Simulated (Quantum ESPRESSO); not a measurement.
# Bands by layer and vacuum level of monolayer H-MoS2, part 2 of 11

Aim: the bands that angle-resolved photoemission would see on monolayer H-MoS2, and the vacuum level.

What experiments report for this system:
- Band energy, valence band maximum at K above that at Gamma: 0.16 eV (scanning tunnelling spectroscopy; monolayer grown on HOPG; 77 K; Difference of STS thresholds assigned to K and Gamma; monolayer on graphite). “Determination of band alignment in the single-layer MoS2/WSe2 heterojunction”, 2015, pmc:4518320.
- Spin–orbit splitting, valence band splitting at K: 144 meV (ARPES, EDC fit, hv=31 eV; MBE-grown epitaxial monolayer islands on graphene/Ir(111); 20 K; From a fit to the energy distribution curve at K; supported on graphene/Ir(111)). “Narrow photoluminescence peak of epitaxial MoS2 on graphene/Ir(111)”, 2018, arxiv:1809.01886.
- Spin–orbit splitting, valence band splitting at K: 149 meV (nano-ARPES; CVD-grown monolayer transferred onto Au film, annealed in UHV; monolayer transferred onto Au film, substrate interaction renormalizes the bands; not freestanding). “Spectral functions of CVD grown MoS2 monolayers after chemical transfer onto Au surface”, 2020, arxiv:2008.02548.

Quantum ESPRESSO 7.5; DFT, PBE, plane waves, ultrasoft GBRV pseudopotentials, scalar-relativistic (the session's first sound run).

So far, gap on the k-mesh (eV): step 2 (the crystal that the slab is cut from: self-consistent run) 0.888.

The database entry behind the starting cell differs from later determinations by our own check (about 0.3 % long), so it need not match the best structure at ambient conditions.

## 3. The crystal that the slab is cut from: levels for the DOS

The levels for the density of states are solved on the fixed potential, without another SCF cycle.

The input, nscf.in:

```
&control
  calculation = 'nscf'
  prefix = 'pes'
  outdir = './tmp'
  pseudo_dir = './pp'
  verbosity = 'high'
/
&system
  ibrav = 0
  nat = 6
  ntyp = 2
  ecutwfc = 40.0
  ecutrho = 200.0
  occupations = 'smearing'
  nbnd = 38
  smearing = 'fd'
  degauss = 0.00147
/
&electrons
  conv_thr = 6e-09
  mixing_beta = 0.5
  electron_maxstep = 120
  diago_full_acc = .true.
/
ATOMIC_SPECIES
Mo 95.9500 mo_pbe_v1.uspp.F.UPF
S 32.0600 s_pbe_v1.4.uspp.F.UPF
CELL_PARAMETERS angstrom
 3.169000000 0.000000000 0.000000000
 -1.584500000 2.744434505 0.000000000
 0.000000000 0.000000000 12.324000000
ATOMIC_POSITIONS crystal
Mo 0.666666667 0.333333333 0.750000000
Mo 0.333333333 0.666666667 0.250000000
S 0.666666667 0.333333333 0.377000000
S 0.333333333 0.666666667 0.877000000
S 0.666666667 0.333333333 0.123000000
S 0.333333333 0.666666667 0.623000000
K_POINTS automatic
12 12 4 0 0 0
```

Started as:

```
$ OMP_NUM_THREADS=1 mpirun -n 8 pw.x -nk 8 -in nscf.in > nscf.out
```

Output:

```text
[banner, memory and clock lines left out]
Program PWSCF v.7.5 starts

          URL

     Atomic positions and unit cell read from directory:
     ./tmp/pes.save/

     Message from routine setup:
     using ibrav=0 with symmetry is DISCOURAGED, use correct ibrav instead

     G-vector sticks info

     bravais-lattice index     =            0
     lattice parameter (alat)  =       5.9885  a.u.
     unit-cell volume          =     723.3082 (a.u.)^3
     number of atoms/cell      =            6
     number of atomic types    =            2
     number of electrons       =        52.00
     number of Kohn-Sham states=           38
     kinetic-energy cutoff     =      40.0000  Ry
     charge density cutoff     =     200.0000  Ry
     Exchange-correlation=  SLA  PW   PBX  PBC
                           (   1   4   3   4   0   0   0)

     celldm(1)=   5.988542  celldm(2)=   0.000000  celldm(3)=   0.000000
     celldm(4)=   0.000000  celldm(5)=   0.000000  celldm(6)=   0.000000

     crystal axes: (cart. coord. in units of alat)
               a(1) = (   1.000000   0.000000   0.000000 )
               a(2) = (  -0.500000   0.866025   0.000000 )
               a(3) = (   0.000000   0.000000   3.888924 )

     reciprocal axes: (cart. coord. in units 2 pi/alat)
               b(1) = (  1.000000  0.577350 -0.000000 )
               b(2) = (  0.000000  1.154701  0.000000 )
               b(3) = (  0.000000 -0.000000  0.257141 )

     PseudoPot. # 1 for Mo read from file:
     ./pp/mo_pbe_v1.uspp.F.UPF
     Pseudo is Ultrasoft + core correction, Zval = 14.0
     Generated by new atomic code, or converted to UPF format
     Using radial grid of  889 points,  6 beta functions with:
                l(1) =   0
                l(2) =   0
                l(3) =   1
                l(4) =   1
                l(5) =   2
                l(6) =   2
     Q(r) pseudized with  6 coefficients,  rinner =    1.000   1.000   1.000
                                                       1.000   1.000

     PseudoPot. # 2 for S  read from file:
     ./pp/s_pbe_v1.4.uspp.F.UPF
     Pseudo is Ultrasoft + core correction, Zval =  6.0
     Generated by new atomic code, or converted to UPF format
     Using radial grid of  907 points,  6 beta functions with:
                l(1) =   0
                l(2) =   0
                l(3) =   1
                l(4) =   1
                l(5) =   2
                l(6) =   2
     Q(r) pseudized with  8 coefficients,  rinner =    1.300   1.300   1.300
                                                       1.300   1.300

     atomic species   valence    mass     pseudopotential
     Mo               14.00    95.95000     Mo( 1.00)
     S                 6.00    32.06000     S ( 1.00)

     24 Sym. Ops., with inversion, found (12 have fractional translation)

                                    s                        frac. trans.

      isym =  1     identity

 cryst.   s( 1) = (     1          0          0      )
                  (     0          1          0      )
                  (     0          0          1      )

 cart.    s( 1) = (  1.0000000  0.0000000  0.0000000 )
                  (  0.0000000  1.0000000  0.0000000 )
                  (  0.0000000  0.0000000  1.0000000 )

      isym =  2     180 deg rotation - cart. axis [0,0,1]

 cryst.   s( 2) = (    -1          0          0      )    f =(  0.0000000 )
                  (     0         -1          0      )       (  0.0000000 )
                  (     0          0          1      )       (  0.5000000 )

 cart.    s( 2) = ( -1.0000000  0.0000000  0.0000000 )    f =(  0.0000000 )
                  (  0.0000000 -1.0000000  0.0000000 )       (  0.0000000 )
                  (  0.0000000  0.0000000  1.0000000 )       (  1.9444620 )

      isym =  3     180 deg rotation - cart. axis [0,1,0]

 cryst.   s( 3) = (    -1          0          0      )    f =( -0.0000000 )
                  (     1          1          0      )       (  0.0000000 )
                  (     0          0         -1      )       (  0.5000000 )

 cart.    s( 3) = ( -1.0000000  0.0000000  0.0000000 )    f =( -0.0000000 )
                  (  0.0000000  1.0000000  0.0000000 )       (  0.0000000 )
                  (  0.0000000  0.0000000 -1.0000000 )       (  1.9444620 )

      isym =  4     180 deg rotation - cart. axis [1,0,0]

 cryst.   s( 4) = (     1          0          0      )
                  (    -1         -1          0      )
                  (     0          0         -1      )

 cart.    s( 4) = (  1.0000000  0.0000000  0.0000000 )
                  (  0.0000000 -1.0000000  0.0000000 )
                  (  0.0000000  0.0000000 -1.0000000 )

      isym =  5      60 deg rotation - cryst. axis [0,0,1]

 cryst.   s( 5) = (     1          1          0      )    f =( -0.0000000 )
                  (    -1          0          0      )       (  0.0000000 )
                  (     0          0          1      )       (  0.5000000 )

 cart.    s( 5) = (  0.5000000 -0.8660254  0.0000000 )    f =( -0.0000000 )
                  (  0.8660254  0.5000000  0.0000000 )       (  0.0000000 )
                  (  0.0000000  0.0000000  1.0000000 )       (  1.9444620 )

      isym =  6      60 deg rotation - cryst. axis [0,0,-1]

 cryst.   s( 6) = (     0         -1          0      )    f =( -0.0000000 )
                  (     1          1          0      )       (  0.0000000 )
                  (     0          0          1      )       (  0.5000000 )

 cart.    s( 6) = (  0.5000000  0.8660254  0.0000000 )    f =( -0.0000000 )
                  ( -0.8660254  0.5000000  0.0000000 )       (  0.0000000 )
                  (  0.0000000  0.0000000  1.0000000 )       (  1.9444620 )

      isym =  7     120 deg rotation - cryst. axis [0,0,1]

 cryst.   s( 7) = (     0          1          0      )
                  (    -1         -1          0      )
                  (     0          0          1      )

 cart.    s( 7) = ( -0.5000000 -0.8660254  0.0000000 )
                  (  0.8660254 -0.5000000  0.0000000 )
                  (  0.0000000  0.0000000  1.0000000 )

      isym =  8     120 deg rotation - cryst. axis [0,0,-1]

 cryst.   s( 8) = (    -1         -1          0      )
                  (     1          0          0      )
                  (     0          0          1      )

 cart.    s( 8) = ( -0.5000000  0.8660254  0.0000000 )
                  ( -0.8660254 -0.5000000  0.0000000 )
                  (  0.0000000  0.0000000  1.0000000 )

      isym =  9     180 deg rotation - cryst. axis [1,-1,0]

 cryst.   s( 9) = (     0         -1          0      )    f =(  0.0000000 )
[...]
13.4179  13.4179  16.5181  16.6479  19.0495  19.5702

     occupation numbers
     1.0000   1.0000   1.0000   1.0000   1.0000   1.0000   1.0000   1.0000
     1.0000   1.0000   1.0000   1.0000   1.0000   1.0000   1.0000   1.0000
     1.0000   1.0000   1.0000   1.0000   1.0000   1.0000   1.0000   1.0000
     1.0000   1.0000   0.0000   0.0000   0.0000   0.0000   0.0000   0.0000
     0.0000   0.0000   0.0000   0.0000   0.0000   0.0000

          k = 0.0000 0.0000 0.0643 (  3035 PWs)   bands (ev):

   -50.5605 -50.5605 -24.7008 -24.7007 -24.4810 -24.4810 -24.4810 -24.4810
    -3.9392  -3.7523  -2.6837  -2.3749   4.2423   4.9518   7.7151   7.7151
     7.7245   7.7245   7.7841   8.8136   8.8136   8.8466   8.8466   9.1465
    10.3514  10.9184  13.0807  13.0807  13.0978  13.0978  13.2770  13.2770
    13.3959  13.3959  16.5409  16.6322  19.1208  19.4956

     occupation numbers
     1.0000   1.0000   1.0000   1.0000   1.0000   1.0000   1.0000   1.0000
     1.0000   1.0000   1.0000   1.0000   1.0000   1.0000   1.0000   1.0000
     1.0000   1.0000   1.0000   1.0000   1.0000   1.0000   1.0000   1.0000
     1.0000   1.0000   0.0000   0.0000   0.0000   0.0000   0.0000   0.0000
     0.0000   0.0000   0.0000   0.0000   0.0000   0.0000

          k = 0.0000 0.0000-0.1286 (  3046 PWs)   bands (ev):

[...]
13.3401  13.3401  16.5901  16.5901  19.3006  19.3006

     occupation numbers
[...]
0.0000   0.0000   0.0000   0.0000   0.0000   0.0000

          k = 0.0000 0.0962 0.0000 (  3053 PWs)   bands (ev):

[...]
13.3063  13.3120  17.0109  17.1276  19.4819  19.5479

     occupation numbers
[...]
0.0000   0.0000   0.0000   0.0000   0.0000   0.0000

          k = 0.0000 0.0962 0.0643 (  3054 PWs)   bands (ev):

[...]
13.3079  13.3148  17.0311  17.1133  19.5551  19.6872

     occupation numbers
[...]
0.0000   0.0000   0.0000   0.0000   0.0000   0.0000

          k = 0.0000 0.0962-0.1286 (  3038 PWs)   bands (ev):

[...]
13.3131  13.3131  17.0752  17.0752  19.7400  19.7400

     occupation numbers
[...]
0.0000   0.0000   0.0000   0.0000   0.0000   0.0000

          k = 0.0000 0.1925 0.0000 (  3069 PWs)   bands (ev):

[...]
13.6176  13.7549  18.0100  18.2179  19.5375  19.8630

     occupation numbers
[...]
0.0000   0.0000   0.0000   0.0000   0.0000   0.0000

          k = 0.0000 0.1925 0.0643 (  3079 PWs)   bands (ev):

[...]
13.6445  13.7396  18.0441  18.1920  19.5325  19.8201

     occupation numbers
[...]
0.0000   0.0000   0.0000   0.0000   0.0000   0.0000

          k = 0.0000 0.1925-0.1286 (  3074 PWs)   bands (ev):

[...]
occupation numbers
[...]
k = 0.0000 0.2887 0.0000 (  3078 PWs)   bands (ev):

[...]
occupation numbers
[...]
k = 0.0000 0.2887 0.0643 (  3079 PWs)   bands (ev):

[...]
occupation numbers
[...]
k = 0.0000 0.2887-0.1286 (  3080 PWs)   bands (ev):

[...]
occupation numbers
[...]
k = 0.0000 0.3849 0.0000 (  3080 PWs)   bands (ev):

[...]
occupation numbers
[...]
k = 0.0000 0.3849 0.0643 (  3083 PWs)   bands (ev):

[...]
occupation numbers
[...]
k = 0.0000 0.3849-0.1286 (  3086 PWs)   bands (ev):

[...]
occupation numbers
[...]
k = 0.0000 0.4811 0.0000 (  3092 PWs)   bands (ev):

[...]
occupation numbers
[...]
k = 0.0000 0.4811 0.0643 (  3083 PWs)   bands (ev):

[...]
k = 0.0000 0.4811-0.1286 (  3072 PWs)   bands (ev):

[...]
k = 0.0000-0.5774 0.0000 (  3096 PWs)   bands (ev):

[...]
k = 0.0000-0.5774 0.0643 (  3082 PWs)   bands (ev):

[...]
k = 0.0000-0.5774-0.1286 (  3084 PWs)   bands (ev):

[...]
k = 0.0833 0.1443 0.0000 (  3068 PWs)   bands (ev):

[...]
k = 0.0833 0.1443 0.0643 (  3076 PWs)   bands (ev):

[...]
k = 0.0833 0.1443-0.1286 (  3052 PWs)   bands (ev):

[...]
k = 0.0833 0.2406 0.0000 (  3077 PWs)   bands (ev):

[...]
k = 0.0833 0.2406 0.0643 (  3081 PWs)   bands (ev):

[...]
k = 0.0833 0.2406-0.1286 (  3078 PWs)   bands (ev):

[...]
k = 0.0833 0.3368-0.1286 (  3078 PWs)   bands (ev):

[...]
k = 0.0833 0.4330-0.1286 (  3092 PWs)   bands (ev):

[...]
k = 0.0833 0.5292-0.1286 (  3108 PWs)   bands (ev):

[...]
k = 0.1667 0.2887-0.1286 (  3102 PWs)   bands (ev):

[...]
k = 0.1667 0.3849-0.1286 (  3082 PWs)   bands (ev):

[...]
k = 0.1667 0.4811-0.1286 (  3098 PWs)   bands (ev):

[...]
k = 0.1667 0.5774 0.0000 (  3100 PWs)   bands (ev):

[...]
k = 0.1667 0.5774 0.0643 (  3117 PWs)   bands (ev):

[...]
k = 0.1667 0.5774-0.1286 (  3114 PWs)   bands (ev):

[...]
k = 0.2500 0.4330 0.0000 (  3098 PWs)   bands (ev):

[...]
k = 0.2500 0.4330 0.0643 (  3117 PWs)   bands (ev):

[...]
occupation numbers
[...]
k = 0.2500 0.4330-0.1286 (  3100 PWs)   bands (ev):

[...]
occupation numbers
[...]
k = 0.2500 0.5292 0.0000 (  3122 PWs)   bands (ev):

[...]
occupation numbers
[...]
k = 0.2500 0.5292 0.0643 (  3120 PWs)   bands (ev):

[...]
occupation numbers
[...]
k = 0.2500 0.5292-0.1286 (  3118 PWs)   bands (ev):

[...]
15.0422  15.0422  17.5179  17.5179  18.6598  18.6598

     occupation numbers
[...]
0.0000   0.0000   0.0000   0.0000   0.0000   0.0000

          k = 0.3333 0.5774 0.0000 (  3132 PWs)   bands (ev):

[...]
15.2010  15.2010  16.7606  18.0263  18.0263  18.5517

     occupation numbers
[...]
0.0000   0.0000   0.0000   0.0000   0.0000   0.0000

          k = 0.3333 0.5774 0.0643 (  3132 PWs)   bands (ev):

[...]
15.1733  15.1733  17.0215  18.1353  18.1353  18.2520

     occupation numbers
[...]
0.0000   0.0000   0.0000   0.0000   0.0000   0.0000

          k = 0.3333 0.5774-0.1286 (  3114 PWs)   bands (ev):

   -50.5160 -50.5160 -24.7723 -24.7723 -24.7281 -24.7281 -24.6125 -24.6125
    -1.6509  -1.6509  -1.5974  -1.5974   4.8575   4.8575   5.6441   5.6441
     6.2120   6.2120   6.5540   6.5540   7.5548   7.5548   8.1082   8.1082
    10.2873  10.2873  12.0337  12.0337  13.2865  13.2865  13.8562  13.8562
    15.1454  15.1454  17.6206  17.6206  18.2673  18.2673

     occupation numbers
     1.0000   1.0000   1.0000   1.0000   1.0000   1.0000   1.0000   1.0000
     1.0000   1.0000   1.0000   1.0000   1.0000   1.0000   1.0000   1.0000
     1.0000   1.0000   1.0000   1.0000   1.0000   1.0000   1.0000   1.0000
     1.0000   1.0000   0.0000   0.0000   0.0000   0.0000   0.0000   0.0000
     0.0000   0.0000   0.0000   0.0000   0.0000   0.0000

     the Fermi energy is    11.4198 ev
     (compare with:    11.4198 eV, computed in scf)

     XML data file, pseudopotentials, collected wavefunctions

                                        0.00s GPU  (     539 calls)
```

Run time: 23 s. Hardware: 8 MPI ranks of Arm Neoverse V1, shared host; 3 min of CPU time.

[end of part 2 of 11]

[Logs are printed without paths, hosts, clocks, repeated set-up lines and the standing remarks that a program may print on its own settings, such as how far it seeks lower states.]

[Hosts, paths, dates, database ids (printed as entryN), source tags and the programs' standing remarks are cut or masked in the printed files.]

[Maps of the electrostatic potential energy from the unnamed code leave out the sawtooth potential of an applied field or a dipole correction, so their vacuum need not be flat; work functions include it.]
